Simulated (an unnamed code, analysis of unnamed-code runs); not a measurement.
Records of electronic-structure calculations.

### GdTaO4 (P2/c): a line between two O sites for an added hole

The cell holds 48 atoms: 8 Gd, 8 Ta and 32 O. Cell: a = 9.594 Å, b = 8.870 Å, c = 9.594 Å, α = 112.1°, β = 110.2°, γ = 109.4°. It derives from GdTaO4 (space group P2/c). Nearest the centre at fractional (0.500, 0.500, 0.500): O21 at 0.94 Å, O32 at 1.42 Å, Ta16 at 1.82 Å, Ta9 at 1.86 Å, O42 at 2.64 Å, O35 at 2.72 Å, O20 at 2.86 Å, O25 at 2.87 Å. The cell carries charge +1.

* method: plane-wave PAW DFT, PBEsol+U; relaxation of all atoms of a supercell at fixed charge in a uniform background; PAW set soft_1 (and 3 further levels or steps)
* program: the unnamed code and analysis of the unnamed code runs 0.2.0
* settings of one run: cutoff 420 eV, 1×1×1 k-mesh, smearing width 0.01 eV, sites (20, 31), host order antiferromagnetic in the unit cell, high spin, PAW set soft 1, cell from the host's, relaxed in a run of its own, Hubbard terms Gd f U_eff 6 eV; O p U_eff 5 eV
* cost: 14 runs, 10 min in all on 4 threads of Arm Neoverse V1, shared host (the runs of this entry)
* notes: The cell carries charge +1 in a uniform background. The run is spin-polarised, with a total moment of 1.00 μB a cell (absolute 57.73). One k-point samples the zone, so gaps and level spacings can miss the band edges. A straight line need not be the lowest path, so the true barrier at this U can be lower, or higher if the ends can still break their symmetry. The magnetic order was assumed and need not be the ground state. The total moment is locked, so a carrier of the other spin direction was not tried. Keep in mind: sampling at the zone centre alone can move energies of charged and open-shell states by tenths of an eV or more in cells of this size; the images are only 8.9 Å apart; gap and trapping depend on the U chosen (Gd f 6.0 eV, O p 5.0 eV); spin–orbit coupling, which can matter with heavy atoms, is left out.
* barrier forward: 0.20 eV
* barrier backward: 0.21 eV
* distance of the two sites without the carrier: 2.42 Å
* carrier at the midpoint: shared

On this line the hole must cross 0.20 eV to hop 2.42 Å; both ends have the same energy within 0.005 eV. At the midpoint the lowest state found shares the carrier between both sites, and no finished start kept it on one. That fits an adiabatic hop but does not prove it, since self-interaction left by this U favours sharing too.

[Hosts, paths, dates, database ids (printed as entryN), source tags and the programs' standing remarks are cut or masked in the printed files.]
